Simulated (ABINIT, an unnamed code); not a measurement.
Planning a run of ABINIT 10.8.3 on AlBiO3 (R3c). The input:

```
acell 3*1.0 Angstrom
rprim 
  2.707567034593 1.563214556293 4.476274562592
  -2.707567034593 1.563214556293 4.476274562592
  0.000000000000 -3.126429112520 4.476274562616
ntypat 3
znucl 13 83 8
natom 10
typat 1 1 2 2 3 3 3 3 3 3
xred 
  0.278610000000 0.278610000000 0.278610000000
  0.778610000000 0.778610000000 0.778610000000
  0.005585000000 0.005585000000 0.005585000000
  0.505585000000 0.505585000000 0.505585000000
  0.549875000000 0.084381000000 0.985051000000
  0.049875000000 0.485051000000 0.584381000000
  0.985051000000 0.549875000000 0.084381000000
  0.485051000000 0.584381000000 0.049875000000
  0.584381000000 0.049875000000 0.485051000000
  0.084381000000 0.985051000000 0.549875000000
pp_dirpath "pseudos"
pseudos "Al.upf, Bi.upf, O.upf"
ecut 42
ngkpt 4 4 4
nshiftk 1
shiftk 0.11 0.21 0.31
kptopt 3
chksymbreak 0
istwfk *1
occopt 1
irdwfk 1
optdriver 99
bs_calctype 1
mbpt_sciss 0.999 eV
bs_loband 30
nband 51
bs_exchange_term 1
bs_coulomb_term 21
bs_coupling 0
bs_algorithm 2
bs_freq_mesh 0 10 0.1 eV
zcut 0.15 eV
ecuteps 3
ecutwfn 21
inclvkb 2
mdf_epsinf 6.15
irdden 1
bs_haydock_niter 300
bs_haydock_tol -0.02 0
indata_prefix "in"
outdata_prefix "out"
tmpdata_prefix "tmp"
```

```sh
OMP_NUM_THREADS=1 mpirun -n 4 abinit run.abi > log
```

**Question.** How long will it take on 4 MPI ranks of Arm Neoverse V1, shared host, and how much memory?

It took 33 min; on shared hardware allow 17 min to 67 min. Peak host memory was 4.8 GiB.

The kernel grows as the square of the matrix size, and full diagonalisation as its cube.

[Paths, hosts, dates, memory and timing lines, banners, echoed tables and standing remarks are left out of the program output.]

[Logs are printed without paths, hosts, clocks, repeated set-up lines and the standing remarks that a program may print on its own settings, such as how far it seeks lower states.]

[Runs of the session that timed out or met a known fault of the program may be left out.]

[Hosts, paths, dates, database ids (printed as entryN), source tags and the programs' standing remarks are cut or masked in the printed files.]

[G0W0 gaps are taken among the corrected bands and points alone; a level outside them can change the order at an edge.]

[Where the unnamed code stands beside ABINIT at settings called matched, ABINIT's density can come from a denser mesh and the files from another edition; pairs whose starting gaps differed by over 0.03 eV were left out, so agreement reads better than it is.]
